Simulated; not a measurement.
# TiC (Fm-3m): in-plane stress against strain, fitted and tested on a withheld row

The database entry behind the starting cell differs from later determinations by our own check (0.1 to 0.3 % short, probably kX units), so it need not match the best structure at ambient conditions.

System: TiC (Fm-3m), 1 C and 1 Ti in the cell. From the study “TiC (Fm-3m): modes against biaxial strain in the (001) plane”.

Method: DFT PBEsol, scalar-relativistic, plane waves, PAW; PAW set soft_1. Settings shared by all rows: cutoff 420 eV, 16×16×16 k-mesh. The PAW files were made for PBE; the program adapts parts of them to the functional of the run, but their partial waves stay those of PBE, an approximation that was not tested in this session. Only the zone centre was solved, so an instability at another wavevector cannot show here.

Stress is positive in compression; energies are extrapolated to zero smearing, and E0 is that at rest; the edges not held and the atoms are relaxed in each cell; all runs use 16×16×16 k points and Methfessel-Paxton smearing of 0.2 eV.

The table, with one value held back:

```csv
strain (%),in-plane stress (GPa)
-4,31.47
-3,22.23
-2,13.96
-1,?
0,0.00
1,-5.87
2,-11.11
3,-15.79
4,-19.92
```

Q: Fit the rows given and predict the in-plane stress at strain = -1 %.

**Law.** Hooke's law makes the stress proportional to the strain at first, and higher-order elasticity bends the line, so a cubic is fitted; stress is positive in compression. In symbols, σ = c0 + c1 x + c2 x² + c3 x³, x in %, with in-plane stress in GPa.

**Fit.** Least squares on 8 rows gives c0 = -0.012886, c1 = -6.2175, c2 = 0.36108 and c3 = -0.01294.

```csv
strain (%),computed,fit,computed − fit
-4,31.47,31.463,0.007
-3,22.23,22.239,-0.009
-2,13.96,13.970,-0.010
0,0.00,-0.013,0.013
1,-5.87,-5.882,0.012
2,-11.11,-11.107,-0.003
3,-15.79,-15.765,-0.025
4,-19.92,-19.934,0.014
```

The slope at zero strain gives a biaxial modulus of −100 c1 = 622 GPa in the (001) plane.

**Prediction.** At strain = -1 % the law predicts 6.579 GPa. The computed value is 6.57 GPa, 0.009 below the prediction (0.1 % of it). The row lies between fitted rows, so this is an interpolation. The miss is smaller than the rms residual of the fit, 0.013.

Wall times in the study that this comes from, which may hold more runs than are used here (PBEsol, TiC, 2 atoms, k-mesh 16×16×16, cutoff 420 eV), all on 4 threads of AMD EPYC 9R45 (Zen 5), shared host:

| run | runs | wall time |
| --- | --- | --- |
| cell relaxation | 10 | 1.1 to 3.6 s each |
| DFPT phonons | 9 | 2.6 to 6.5 s each |

[Logs are printed without paths, hosts, clocks, repeated set-up lines and the standing remarks that a program may print on its own settings, such as how far it seeks lower states.]

[Hosts, paths, dates, database ids (printed as entryN), source tags and the programs' standing remarks are cut or masked in the printed files.]
